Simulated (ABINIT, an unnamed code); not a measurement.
# TaAlO4 (Cmmm): one start, several treatments of the self-energy, part 2 of 2

Aim: compare treatments of exchange, screening and correlation for the gap of TaAlO4 (Cmmm).

ABINIT 10.8.3; LDA and many-body steps on it, plane waves. Known limits of the many-body steps: not at the basis limit; no spin-orbit coupling; coarse k mesh.

So far. Step 5 (G0W0, von der Linden-Horsch plasmon pole): Against G0W0 in ABINIT (2×2×4 mesh, 62 bands, screening to 114.3 eV, Godby-Needs plasmon pole), the gap moves by +0.019 eV. Step 6 (G0W0, Engel-Farid plasmon pole): Against G0W0 in ABINIT (2×2×4 mesh, 62 bands, screening to 114.3 eV, Godby-Needs plasmon pole), the gap moves by +0.000 eV.

### 7. One-shot Hartree-Fock

This step: one-shot Hartree-Fock on LDA, plane waves, norm-conserving pseudopotentials.

run.abi reads:

```
acell 3*1.0 Angstrom
rprim 
  3.224356000000 -3.279989000000 0.000000000000
  3.224356000000 3.279989000000 0.000000000000
  0.000000000000 0.000000000000 3.013948000000
ntypat 3
znucl 73 13 8
natom 6
typat 1 2 3 3 3 3
xred 
  0.000000000000 0.000000000000 0.000000000000
  0.500000000000 0.500000000000 0.500000000000
  0.691802000000 0.691802000000 0.000000000000
  0.798437000000 0.201563000000 0.500000000000
  0.201563000000 0.798437000000 0.500000000000
  0.308198000000 0.308198000000 0.000000000000
pp_dirpath "pseudos"
pseudos "Ta.upf, Al.upf, O.upf"
ecut 36
ngkpt 2 2 4
nshiftk 1
shiftk 0 0 0
kptopt 1
chksymbreak 0
istwfk *1
occopt 1
irdwfk 1
optdriver 4
nband 24
gwcalctyp 5
ecutsigx 36
symsigma 1
nkptgw 1
kptgw 
  0.0000000000 0.0000000000 0.0000000000
bdgw 
  19 22
ixc_sigma 40
fftgw 31
indata_prefix "in"
outdata_prefix "out"
tmpdata_prefix "tmp"
```

Launch:

```bash
$ OMP_NUM_THREADS=1 mpirun -n 4 abinit run.abi > log
```

What it wrote:

```text
.Version 10.8.3 of ABINIT. v10.8.2 released Aug 2026.

 Symmetries : space group Cm m m (# 65); Bravais oC (1-face-center ortho.)
[... echo of the input left out ...]
== DATASET  1 ==================================================================
-   mpi_nproc: 4, omp_nthreads: 1 (-1 if OMP is not activated)

--- !DatasetInfo
iteration_state: {dtset: 1, }
dimensions: {natom: 6, nkpt: 9, mband: 24, nsppol: 1, nspinor: 1, nspden: 1, mpw: 4468, }
cutoff_energies: {ecut:  36.0, pawecutdg:  -1.0, }
[...]
20   5.606 -20.128 -25.365   0.000   1.000   0.000 -25.365  -5.237   0.368
       21   7.321 -15.462  -9.539   0.000   1.000   0.000  -9.539   5.923  13.244
       22   9.624 -17.052 -10.495   0.000   1.000   0.000 -10.495   6.556  16.180

== END DATASET(S) ==============================================================
================================================================================

 -outvars: echo values of variables after computation  --------
           etotal      0.0000000000E+00
            nband          24
             nkpt           9
          spgroup          65
 [... the other variables as echoed above ...]

 Calculation completed.
```

Numbers from this step:

| Item | Value |
| --- | --- |
| quasiparticle gap on the points computed | 12.88 eV |
| starting gap on the mesh | 1.715 eV |
| k of the valence top | 0, 0, 0 |
| k of the conduction bottom | 0, 0, 0 |
| least direct quasiparticle gap on the computed points | 12.88 eV |

Against G0W0 in ABINIT (2×2×4 mesh, 62 bands, screening to 114.3 eV, Godby-Needs plasmon pole), the gap moves by +9.241 eV.

### 8. Screening, 2×2×4 mesh, 62 bands, screening to 114.3 eV

This step: RPA screening on LDA, plane waves, norm-conserving pseudopotentials.

run.abi, as its differences from that of step 7:

```diff
@@ -27,14 +27,14 @@
 irdwfk 1
-optdriver 4
-nband 24
-gwcalctyp 5
-ecutsigx 36
-symsigma 1
-nkptgw 1
-kptgw 
-  0.0000000000 0.0000000000 0.0000000000
-bdgw 
-  19 22
-ixc_sigma 40
-fftgw 31
+optdriver 3
+nband 62
+ecuteps 4.2
+inclvkb 2
+awtr 1
+symchi 1
+gwcalctyp 2
+nfreqre 16
+freqremax 40 eV
+nfreqim 8
+spmeth 1
+nomegasf 120
 indata_prefix "in"
```

What it wrote:

```text
.Version 10.8.3 of ABINIT. v10.8.2 released Aug 2026.

 Symmetries : space group Cm m m (# 65); Bravais oC (1-face-center ortho.)
[... echo of the input left out ...]
== DATASET  1 ==================================================================
-   mpi_nproc: 4, omp_nthreads: 1 (-1 if OMP is not activated)

--- !DatasetInfo
iteration_state: {dtset: 1, }
dimensions: {natom: 6, nkpt: 9, mband: 62, nsppol: 1, nspinor: 1, nspden: 1, mpw: 4468, }
cutoff_energies: {ecut:  36.0, pawecutdg:  -1.0, }
electrons: {nelect:   4.00000000E+01, charge:   0.00000000E+00, occopt:   1.00000000E+00, tsmear:   1.00000000E-02, }

 SCREENING: Calculation of the susceptibility and dielectric matrices

 Based on a program developped by R.W. Godby, V. Olevano, G. Onida, and L. Reining.
 Incorporated in ABINIT by V. Olevano, G.-M. Rignanese, and M. Torrent.
.Using double precision arithmetic ; gwpc =  8

[... cell and pseudopotentials left out ...]
--------------------------------------------------------------------------------

 ==== K-mesh for the wavefunctions ====
 Number of points in the irreducible wedge :     9
[... list of points left out ...]
 Together with  8 symmetry operations and time-reversal symmetry
 yields    16 points in the full Brillouin Zone.

 ==== Q-mesh for the screening function ====
 Number of points in the irreducible wedge :     9
[... list of points left out ...]
 Together with  8 symmetry operations and time-reversal symmetry
 yields    16 points in the full Brillouin Zone.

 setmesh: FFT mesh size selected  =    32x   32x   24
          total number of points  =        24576

 vcoul_init : cutoff-mode = AUXILIARY_FUNCTION
 q-points for optical limit:   1
     1)      0.000010    0.000020    0.000030

- screening: taking advantage of time-reversal symmetry
- Maximum band index for partially occupied states nbvw = 20
- Remaining bands to be divided among processors   nbcw = 42
- Number of bands treated by each node ~10

 Number of electrons calculated from density =   40.0000; Expected =   40.0000
 average of density, n =  0.092978
 r_s =    1.3693
 omega_plasma =   29.4135 [eV]

 calculating chi0 at frequencies [eV] :
  1    0.000000E+00    0.000000E+00
  2    2.666667E+00    0.000000E+00
  3    5.333333E+00    0.000000E+00
[...]
23    0.000000E+00    7.491107E+01
 24    0.000000E+00    1.054756E+02

--------------------------------------------------------------------------------
  q-point number  1        q = ( 0.000000, 0.000000, 0.000000) [r.l.u.]
--------------------------------------------------------------------------------
[... chi0 elements left out ...]
  [... further frequencies ...]

 No. of calculated frequencies >  15, stop printing
 For q-point:  0.000010 0.000020 0.000030
  dielectric constant =   5.4959
  dielectric constant without local fields =   5.8929

  Average fulfillment of the sum rule on Im[epsilon] for q-point    1 :     43.72  [%]
[... wings left out ...]
  q-point number  2        q = ( 0.500000, 0.000000, 0.000000) [r.l.u.]
--------------------------------------------------------------------------------
[... chi0 elements left out ...]
  [... further frequencies ...]

 No. of calculated frequencies >  15, stop printing
  Average fulfillment of the sum rule on Im[epsilon] for q-point    2 :     56.78  [%]

 [... 7 further q-points ...]
```

This step gave:

```
ε∞ with local fields, on this mesh, along the program's q direction : 5.496
the same without local fields                                       : 5.893
plasma frequency                                                    : 29.41 eV
plane waves in the screening matrix                                 : 181
```

### 9. G0W0, contour deformation

This step: G0W0 on LDA, plane waves, norm-conserving pseudopotentials.

run.abi, as its differences from that of step 8:

```diff
@@ -27,14 +27,14 @@
 irdwfk 1
-optdriver 3
+optdriver 4
 nband 62
+gwcalctyp 2
+ecutsigx 36
+symsigma 1
+nkptgw 1
+kptgw 
+  0.0000000000 0.0000000000 0.0000000000
+bdgw 
+  19 22
 ecuteps 4.2
-inclvkb 2
-awtr 1
-symchi 1
-gwcalctyp 2
-nfreqre 16
-freqremax 40 eV
-nfreqim 8
-spmeth 1
-nomegasf 120
+irdscr 1
 indata_prefix "in"
```

What it wrote:

```text
.Version 10.8.3 of ABINIT. v10.8.2 released Aug 2026.

 Symmetries : space group Cm m m (# 65); Bravais oC (1-face-center ortho.)
[... echo of the input left out ...]
== DATASET  1 ==================================================================
-   mpi_nproc: 4, omp_nthreads: 1 (-1 if OMP is not activated)

--- !DatasetInfo
iteration_state: {dtset: 1, }
dimensions: {natom: 6, nkpt: 9, mband: 62, nsppol: 1, nspinor: 1, nspden: 1, mpw: 4468, }
cutoff_energies: {ecut:  36.0, pawecutdg:  -1.0, }
[...]
20   5.606 -20.128 -25.365   5.210   0.746  -0.341 -20.148  -0.020   5.585
[...]
22   9.624 -17.052 -10.495  -3.847   0.781  -0.281 -14.936   2.115  11.739
       22   0.000   0.000   0.000   0.001   0.000   0.000   0.001   0.001   0.001

== END DATASET(S) ==============================================================
================================================================================

 -outvars: echo values of variables after computation  --------
           etotal      0.0000000000E+00
            nband          62
             nkpt           9
          spgroup          65
 [... the other variables as echoed above ...]

 Calculation completed.
```

Numbers from this step:

| Item | Value |
| --- | --- |
| G0W0 gap on the points computed | 3.627 eV |
| starting gap on the mesh | 1.715 eV |
| k of the valence top | 0, 0, 0 |
| k of the conduction bottom | 0, 0, 0 |
| least direct G0W0 gap on the computed points | 3.627 eV |

Against G0W0 in ABINIT (2×2×4 mesh, 62 bands, screening to 114.3 eV, Godby-Needs plasmon pole), the gap moves by −0.008 eV.

### 10. The runs together

```tsv
run	mesh	bands	screening cutoff (eV)	DFT gap (eV)	gap on the mesh (eV)	direct (eV)	ε∞ used
G0W0, Godby-Needs plasmon pole	2×2×4	62	114.3	1.715	3.635	3.635	5.46
G0W0, von der Linden-Horsch plasmon pole	2×2×4	62	114.3	1.715	3.654	3.654	5.46
G0W0, Engel-Farid plasmon pole	2×2×4	62	114.3	1.715	3.635	3.635	5.46
one-shot Hartree-Fock	2×2×4	-	-	1.715	12.876	12.876	-
G0W0, contour deformation	2×2×4	62	114.3	1.715	3.627	3.627	5.50
```

### 11. Summary of results

| Item | Value |
| --- | --- |
| G0W0, Godby-Needs plasmon pole | 3.635 eV |
| G0W0, von der Linden-Horsch plasmon pole | 3.654 eV |
| G0W0, Engel-Farid plasmon pole | 3.635 eV |
| one-shot Hartree-Fock | 12.876 eV |
| G0W0, contour deformation | 3.627 eV |
| known limits | not at the basis limit; no spin-orbit coupling; coarse k mesh |

In words: G0W0, von der Linden-Horsch plasmon pole: +0.019 eV against G0W0, Godby-Needs plasmon pole. G0W0, Engel-Farid plasmon pole: no change against G0W0, Godby-Needs plasmon pole. One-shot Hartree-Fock: +9.241 eV against G0W0, Godby-Needs plasmon pole. G0W0, contour deformation: −0.008 eV against G0W0, Godby-Needs plasmon pole. Bare exchange alone opens the gap to 12.88 eV; against G0W0, correlation takes back 9.24 eV. Bands and cutoff are finite, so the gap is not at the basis limit. The miss can reach some tenths of an eV and take either sign; the mesh is an error of its own. In the G0W0 runs levels were corrected at 1 k point alone, so a gap called «on the mesh» is the least over those, and an edge elsewhere would be missed. The 2×2×4 mesh is coarse for this cell, which bears on the long-range parts of exchange and screening. The many-body steps are scalar-relativistic: spin-orbit coupling is not in them.

[Paths, hosts, dates, memory and timing lines, banners, echoed tables and standing remarks are left out of the program output.]

[Logs are printed without paths, hosts, clocks, repeated set-up lines and the standing remarks that a program may print on its own settings, such as how far it seeks lower states.]

[Runs of the session that timed out or met a known fault of the program may be left out.]

[Hosts, paths, dates, database ids (printed as entryN), source tags and the programs' standing remarks are cut or masked in the printed files.]

[G0W0 gaps are taken among the corrected bands and points alone; a level outside them can change the order at an edge.]

[Where the unnamed code stands beside ABINIT at settings called matched, ABINIT's density can come from a denser mesh and the files from another edition; pairs whose starting gaps differed by over 0.03 eV were left out, so agreement reads better than it is.]
